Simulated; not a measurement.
## LaC2 (I4/mmm): Migdal–Eliashberg transition temperature

Aim: the phonon-mediated transition temperature of LaC2 (I4/mmm) at ambient pressure, over a range of μ*. The cell shown first is a relaxed one, from steps not shown here.

Main program and level: unnamed code; DFT PBEsol, scalar-relativistic, plane waves, PAW; PAW set soft_1.

**What experiment says.**

For LaC2 (bulk crystal), “Superconductivity in La3Pt4” (2012, arxiv:1210.4624) quotes earlier work: superconducting transition temperature (literature Tc) 1.6 K.

Report form: the programs' logs are mostly left out.

### Step 1. The cell after earlier relaxation steps

It takes space group I4/mmm (No. 139, tetragonal). The conventional cell has a = 3.892 Å, b = 3.892 Å, c = 6.530 Å, α = 90.00°, β = 90.00°, γ = 90.00°. Nearest to La lie 10 C at 2.62 to 2.83 Å. Nearest to C lie 1 C at 1.29 Å and 5 La at 2.62 to 2.83 Å. Farther neighbours are not listed.

### Step 2. Electron–phonon run: q 3×3×3, k 9×9×9, scattering 12×12×12

The run that gives the couplings also evaluates McMillan's and Allen and Dynes's formulas and, where asked, the Eliashberg equations, over a range of μ*.

input.yaml reads:

```yaml
crystal:
  lattice:
    - [-1.9459221729, 1.9459221729, 3.264841067]
    - [1.9459221729, -1.9459221729, 3.264841067]
    - [1.9459221729, 1.9459221729, -3.264841067]
  atoms:
    - { symbol: La, position: [0.0, 0.0, 0.0] }
    - { symbol: C, position: [0.4009557731, 0.4009557731, 0.0] }
    - { symbol: C, position: [0.5990442269, 0.5990442269, 0.0] }
kpoints:
  mp_grid: { grid: [9, 9, 9] }
hamiltonian:
  xc: pbesol
  pseudopotentials: { kind: paw, paw: { folder: soft_1 }, xc_functional: pbe }
scf:
  occupations: { method: methfessel_paxton, width: 0.2 }
output:
  eigenvalues: true
phonons:
  method: dfpt
  qmesh: [3, 3, 3]
  temperatures: { t_max: 1000, t_step: 50 }
  qpath:
    path:
      - [0.0, 0.0, 0.0]
      - [0.0, 0.0, 0.5]
      - [0.25, 0.25, 0.25]
      - [0.0, 0.5, 0.0]
      - [0.0, 0.0, 0.0]
      - [0.5, 0.5, -0.5]
    npoints: 6
  electrical_resistivity:
    mesh: [12, 12, 12]
    temperatures: [20.0, 50.0, 80.0, 100.0, 150.0, 200.0, 273.0, 300.0, 400.0, 500.0, 600.0, 800.0]
  superconductivity: { mesh: [12, 12, 12] }
```

The run is started by

```sh
> dft run input.yaml --threads 16 --pin off --max-ram 92160MiB --backend cuda --events-out ev --progress --plain --runs-dir out --max-vram 78GiB
```

The job ended after 30 s (1 × NVIDIA GB200 with 16 threads of Arm Neoverse V2, shared host; peak memory 3.4 GiB).

This step gave:

| Property | Result |
| --- | --- |
| volume per atom | 16.48 Å³/atom |
| metallic on mesh | yes |
| gap on the k-mesh | 0 eV |
| zero-point energy | 0.2174 eV/cell |
| share of imaginary modes in the plain interpolation between solved wavevectors | 0 |
| highest frequency, solved or plainly interpolated | 1653 cm⁻¹ |
| Debye temperature (second moment) | 1092 K |
| resistivity at 300 K | 17.21 μΩ cm, mean of the axes |
| coupling constant λ | 0.4897 |
| density of states at the Fermi level | 0.5199 states/eV a spin and cell |
| log mean phonon energy ħω_log | 20.91 meV |
| transport coupling constant λ_tr | 0.5224, 0.5224, 0.4662 (xx, yy, zz) |
| Drude plasma energy | 5.24, 5.24, 6.269 eV (xx, yy, zz) |
| resistivity times mean free path | 14.62, 14.62, 10.05 × 10⁻¹⁶ Ω m² (xx, yy, zz) |
| second-moment phonon energy ħω₂ | 41.85 meV |

Transition temperatures:

```
  μ*  McMillan Tc (K)  Allen–Dynes Tc (K)  isotropic Fermi-surface Tc (K)  isotropic full bandwidth Tc (K)  anisotropic Fermi-surface Tc (K)  anisotropic full bandwidth Tc (K)  anisotropic narrow window Tc (K)
0.08             3.63                3.73                            3.14                             3.14                              3.58                               3.58                              3.59
 0.1             2.71                2.78                            2.28                             2.27                              2.67                               2.66                              2.67
0.12             1.94                1.98                             1.6                             1.58                              1.94                               1.92                              1.93
0.13              1.6                1.64                            1.33                              1.3                              1.64                               1.61                              1.62
0.14              1.3                1.33                            1.08                             1.06                              1.37                               1.34                              1.35
0.16            0.817               0.832                             0.7                            0.671                             0.931                              0.901                             0.912
 0.2            0.233               0.237                           0.246                            0.222                             0.382                              0.353                             0.363
```

### Step 3. Coupling and resistivity: q 3×3×3, k 9×9×9, scattering 16×16×16

The next rung changes the scattering mesh, which samples the Fermi surface.

input.yaml, as its differences from that of step 2:

```diff
@@ -32,4 +32,4 @@
   electrical_resistivity:
-    mesh: [12, 12, 12]
+    mesh: [16, 16, 16]
     temperatures: [20.0, 50.0, 80.0, 100.0, 150.0, 200.0, 273.0, 300.0, 400.0, 500.0, 600.0, 800.0]
-  superconductivity: { mesh: [12, 12, 12] }
+  superconductivity: { mesh: [16, 16, 16] }
```

The job ended after 41 s (1 × NVIDIA GB200 with 16 threads; peak memory 3.5 GiB; 5.5 min of CPU time).

Numbers from this step:

| Item | Value |
| --- | --- |
| resistivity at 300 K | 16.51 μΩ cm, mean of the axes |
| coupling constant λ | 0.4724 |
| density of states at the Fermi level | 0.4975 states/eV a spin and cell |
| log mean phonon energy ħω_log | 21.19 meV |
| transport coupling constant λ_tr | 0.5021, 0.5021, 0.4521 (xx, yy, zz) |
| Drude plasma energy | 5.26, 5.26, 6.329 eV (xx, yy, zz) |
| resistivity times mean free path | 14.71, 14.71, 10.03 × 10⁻¹⁶ Ω m² (xx, yy, zz) |
| second-moment phonon energy ħω₂ | 41.71 meV |

Transition temperatures:

```csv
μ*,McMillan Tc (K),Allen–Dynes Tc (K),isotropic Fermi-surface Tc (K),isotropic full bandwidth Tc (K),anisotropic Fermi-surface Tc (K),anisotropic full bandwidth Tc (K),anisotropic narrow window Tc (K)
0.08,3.23,3.31,2.78,2.78,3.17,3.17,3.17
0.1,2.36,2.42,1.98,1.98,2.33,2.32,2.32
0.12,1.64,1.68,1.36,1.36,1.65,1.64,1.65
0.13,1.34,1.36,1.11,1.1,1.38,1.37,1.37
0.14,1.07,1.09,0.894,0.888,1.13,1.13,1.13
0.16,0.641,0.653,0.557,0.551,0.748,0.74,0.745
0.2,0.159,0.161,0.177,0.173,0.282,0.277,0.281
```

For the log mean phonon energy ħω_log, step 2 gave 20.9 meV; this run, with scattering mesh 16×16×16, gives 21.2 meV.

### Step 4. Coupling and resistivity: q 4×4×4, k 20×20×20, scattering 28×28×28

The next rung changes the k mesh of the density and its response; the scattering mesh, which samples the Fermi surface.

input.yaml, as its differences from that of step 3:

```diff
@@ -10,3 +10,3 @@
 kpoints:
-  mp_grid: { grid: [9, 9, 9] }
+  mp_grid: { grid: [20, 20, 20] }
 hamiltonian:
@@ -20,3 +20,3 @@
   method: dfpt
-  qmesh: [3, 3, 3]
+  qmesh: [4, 4, 4]
   temperatures: { t_max: 1000, t_step: 50 }
@@ -32,4 +32,4 @@
   electrical_resistivity:
-    mesh: [16, 16, 16]
+    mesh: [28, 28, 28]
     temperatures: [20.0, 50.0, 80.0, 100.0, 150.0, 200.0, 273.0, 300.0, 400.0, 500.0, 600.0, 800.0]
-  superconductivity: { mesh: [16, 16, 16] }
+  superconductivity: { mesh: [28, 28, 28] }
```

Wall time 3.7 min (1 × NVIDIA GB200 with 16 threads); peak memory 12 GiB.

Numbers from this step:

```yaml
zero_point_energy: 0.2184 eV/cell
highest_frequency_solved_or_plainly_interpolated: 1657 cm⁻¹
debye_temperature_second_moment: 1095 K
resistivity_at_300_k: 15.78 μΩ cm, mean of the axes
coupling_constant_lambda: 0.4677
density_of_states_at_the_fermi_level: 0.4983 states/eV a spin and cell
log_mean_phonon_energy_omega_log: 21.11 meV
transport_coupling_constant_lambda_tr: 0.4955, 0.4955, 0.4507 (xx, yy, zz)
drude_plasma_energy: 5.343, 5.343, 6.493 eV (xx, yy, zz)
resistivity_times_mean_free_path: 14.26, 14.26, 9.687 × 10⁻¹⁶ Ω m² (xx, yy, zz)
second_moment_phonon_energy_omega: 42.19 meV
```

Transition temperatures:

```
  μ*  McMillan Tc (K)  Allen–Dynes Tc (K)  isotropic Fermi-surface Tc (K)  isotropic full bandwidth Tc (K)  anisotropic Fermi-surface Tc (K)  anisotropic full bandwidth Tc (K)  anisotropic narrow window Tc (K)
0.08              3.1                3.18                            2.66                             2.66                                 3                                  3                                 3
 0.1             2.25                 2.3                            1.88                             1.88                              2.18                               2.17                              2.18
0.12             1.55                1.59                            1.28                             1.27                              1.53                               1.52                              1.53
0.13             1.26                1.28                            1.04                             1.03                              1.27                               1.26                              1.26
0.14                1                1.02                           0.831                            0.826                              1.04                               1.03                              1.04
0.16            0.593               0.603                           0.512                            0.506                             0.674                              0.667                             0.672
 0.2            0.141               0.143                           0.158                            0.154                             0.245                               0.24                             0.244
```

The Eliashberg function α²F has structure finer than the step of the table below, so its rows give means over 5 meV, whole bins alone (the curve runs from 0.802 to 205 meV). Peaks (meV: height): α²F 13.6: 0.302, 36.1: 0.328, 44.1: 0.523, 196.6: 0.370; α²F tr 13.6: 0.389, 36.1: 0.290, 44.1: 0.524, 196.6: 0.538.

Eliashberg function α²F against phonon energy; means over each step:

| phonon energy (meV) | α²F | α²F tr |
| --- | --- | --- |
| 5 | 0.0155 | 0.00695 |
| 10 | 0.104 | 0.112 |
| 15 | 0.165 | 0.203 |
| 20 | 1.2e-4 | 9.6e-5 |
| 25 | 0 | 0 |
| 30 | 0.00455 | 0.00368 |
| 35 | 0.215 | 0.199 |
| 40 | 0.264 | 0.269 |
| 45 | 0.358 | 0.359 |
| 50 | 0.0116 | 0.0123 |
| 55 | 0 | 0 |
| 60 | 0 | 0 |
| 65 | 0 | 0 |
| 70 | 0 | 0 |
| 75 | 0 | 0 |
| 80 | 0 | 0 |
| 85 | 0 | 0 |
| 90 | 0 | 0 |
| 95 | 0 | 0 |
| 100 | 0 | 0 |
| 105 | 0 | 0 |
| 110 | 0 | 0 |
| 115 | 0 | 0 |
| 120 | 0 | 0 |
| 125 | 0 | 0 |
| 130 | 0 | 0 |
| 135 | 0 | 0 |
| 140 | 0 | 0 |
| 145 | 0 | 0 |
| 150 | 0 | 0 |
| 155 | 0 | 0 |
| 160 | 0 | 0 |
| 165 | 0 | 0 |
| 170 | 0 | 0 |
| 175 | 0 | 0 |
| 180 | 0 | 0 |
| 185 | 0 | 0 |
| 190 | 0 | 0 |
| 195 | 0.109 | 0.157 |
| 200 | 0.0987 | 0.116 |

The Eliashberg function α²F has structure finer than the step of the table below, so its rows give means over 10 meV, whole bins alone (the curve runs from 0.802 to 205 meV). Peaks (meV: height): α²F 13.6: 0.302, 36.1: 0.328, 44.1: 0.523, 196.6: 0.370; La 13.6: 0.293; C 36.1: 0.317, 44.1: 0.518, 196.6: 0.370.

The Eliashberg function α²F by phonon energy; means over each step:

```
phonon energy (meV)     α²F       La        C
                 10   0.120    0.115  0.00513
                 20  0.0199   0.0195   4.0e-4
                 30  0.0395  0.00302   0.0364
                 40   0.320  0.00655    0.313
                 50  0.0674   6.1e-4   0.0668
                 60       0        0        0
                 70       0        0        0
                 80       0        0        0
                 90       0        0        0
                100       0        0        0
                110       0        0        0
                120       0        0        0
                130       0        0        0
                140       0        0        0
                150       0        0        0
                160       0        0        0
                170       0        0        0
                180       0        0        0
                190  8.0e-4        0   8.0e-4
```

Anisotropic full-bandwidth solution, weighted at the Fermi level. Gaps:

```csv
mu*,T (K),mean gap (meV),5 % (meV),95 % (meV),mean Z
0.1,0.543,0.318,0.287,0.426,1.47
0.1,1.09,0.303,0.273,0.405,1.47
0.1,1.63,0.244,0.219,0.324,1.47
0.1,1.96,0.165,0.148,0.218,1.47
0.13,0.315,0.182,0.161,0.25,1.47
0.13,0.63,0.173,0.153,0.237,1.47
0.13,0.945,0.139,0.123,0.19,1.47
0.13,1.13,0.0937,0.0827,0.127,1.47
0.16,0.167,0.0951,0.0821,0.134,1.47
0.16,0.334,0.0902,0.0778,0.127,1.47
0.16,0.5,0.0721,0.0622,0.101,1.47
0.16,0.601,0.0485,0.0418,0.0679,1.47
```

The dTc/da2F by phonon energy:

```csv
phonon energy (meV),dTc/da2F (K/meV)
10,2.27
20,1.31
30,0.912
40,0.688
50,0.546
60,0.447
70,0.376
80,0.322
90,0.280
100,0.247
110,0.220
120,0.197
130,0.177
140,0.162
150,0.148
160,0.136
170,0.125
180,0.116
190,0.108
200,0.101
```

The share of the Fermi-level states by lambda of a state:

```
lambda of a state  share of the Fermi-level states
            0.377                                0
            0.396                           0.0261
            0.414                            0.426
            0.433                            0.239
            0.452                           0.0269
            0.471                           0.0241
            0.489                            0.032
            0.508                           0.0447
            0.527                           3.0e-4
            0.545                                0
            0.564                           2.0e-4
            0.583                           0.0409
            0.601                           0.0321
            0.620                           0.0263
            0.639                           0.0213
            0.657                           0.0135
            0.676                           0.0109
            0.695                           0.0079
            0.714                           0.0096
            0.732                           0.0056
            0.751                           0.0051
            0.770                           0.0061
            0.788                           3.0e-4
            0.807                           5.0e-4
```

### Step 5. Results

| Quantity | Value |
| --- | --- |
| meshes | q 4×4×4, k 20×20×20, scattering 28×28×28 |
| coupling constant λ | 0.468 |
| log mean phonon energy ħω_log | 21.1 meV |
| Allen–Dynes Tc at μ* = 0.1 | 2.3 K |
| Allen–Dynes Tc at μ* = 0.13 | 1.28 K |
| anisotropic Eliashberg Tc at μ* = 0.1 | 2.17 K |
| anisotropic Eliashberg Tc at μ* = 0.13 | 1.26 K |

In the last run (PBEsol, q 4×4×4, k 20×20×20, scattering 28×28×28), with λ = 0.47 and ħω_log = 21.1 meV, Tc at μ* = 0.13 is 1.3 K by McMillan's formula, 1.3 K by Allen and Dynes's and 1.3 K by the anisotropic Eliashberg equations. Allen and Dynes's formula meets the measured 1.6 K at μ* near 0.12. Raising μ* from 0.10 to 0.16 lowers the Allen–Dynes value from 2.3 to 0.60 K. The mean gap at a quarter of Tc gives 2Δ/k_B Tc = 3.35, against 3.53 in weak-coupling theory. The gap spreads from 0.16 to 0.25 meV over nine tenths of the Fermi surface. By the run's own test λ is not converged in the fine mesh: it moves by 1 % between the two finest, and by up to 19 % in the other runs. The run's transport test calls it not converged in the mesh; ρ(300 K) moves by 7 % in the component that moves most. λ of these runs moves by 1 to 19 % between their two finest meshes, and Tc by more, so small gaps between the runs or to the measured value rank nothing. In 3 of the runs shown, the last among them, the self-energy step met imaginary modes and the program fell back to plain Fourier phonons, a sign of a lattice near an instability that the q mesh may not hold. Over the runs, λ takes the values 0.490, 0.472 and 0.468, in the order shown. μ* is a typed number, phonons are harmonic, and spin fluctuations are left out; at μ* = 0.13 McMillan's formula turns 1 % in λ into about 5.7 % in Tc.

Calculation against experiment:

```
                                                   quantity  measured  Allen–Dynes, PBEsol, q 3×3×3, fine 12×12×12  Eliashberg, PBEsol, q 3×3×3, fine 12×12×12  Allen–Dynes, PBEsol, q 3×3×3, fine 16×16×16  Eliashberg, PBEsol, q 3×3×3, fine 16×16×16  Allen–Dynes, PBEsol, q 4×4×4, fine 28×28×28  Eliashberg, PBEsol, q 4×4×4, fine 28×28×28
superconducting transition temperature (μ* = 0.13) (kelvin)       1.6                                1.64 (+2.5 %)                               1.61 (+0.6 %)                               1.36 (-15.0 %)                              1.37 (-14.4 %)                               1.28 (-20.0 %)                              1.26 (-21.3 %)
```

Measured values from arxiv:1210.4624 (2012).

How well it matches: For the superconducting transition temperature, of the levels listed nearest comes Eliashberg, PBEsol, q 3×3×3, fine 12×12×12 (+0.6 %, good agreement) and farthest Eliashberg, PBEsol, q 4×4×4, fine 28×28×28 (-21.3 %, a clear miss). Limits of convergence are named above.

[Logs are printed without paths, hosts, clocks, repeated set-up lines and the standing remarks that a program may print on its own settings, such as how far it seeks lower states.]

[Hosts, paths, dates, database ids (printed as entryN), source tags and the programs' standing remarks are cut or masked in the printed files.]
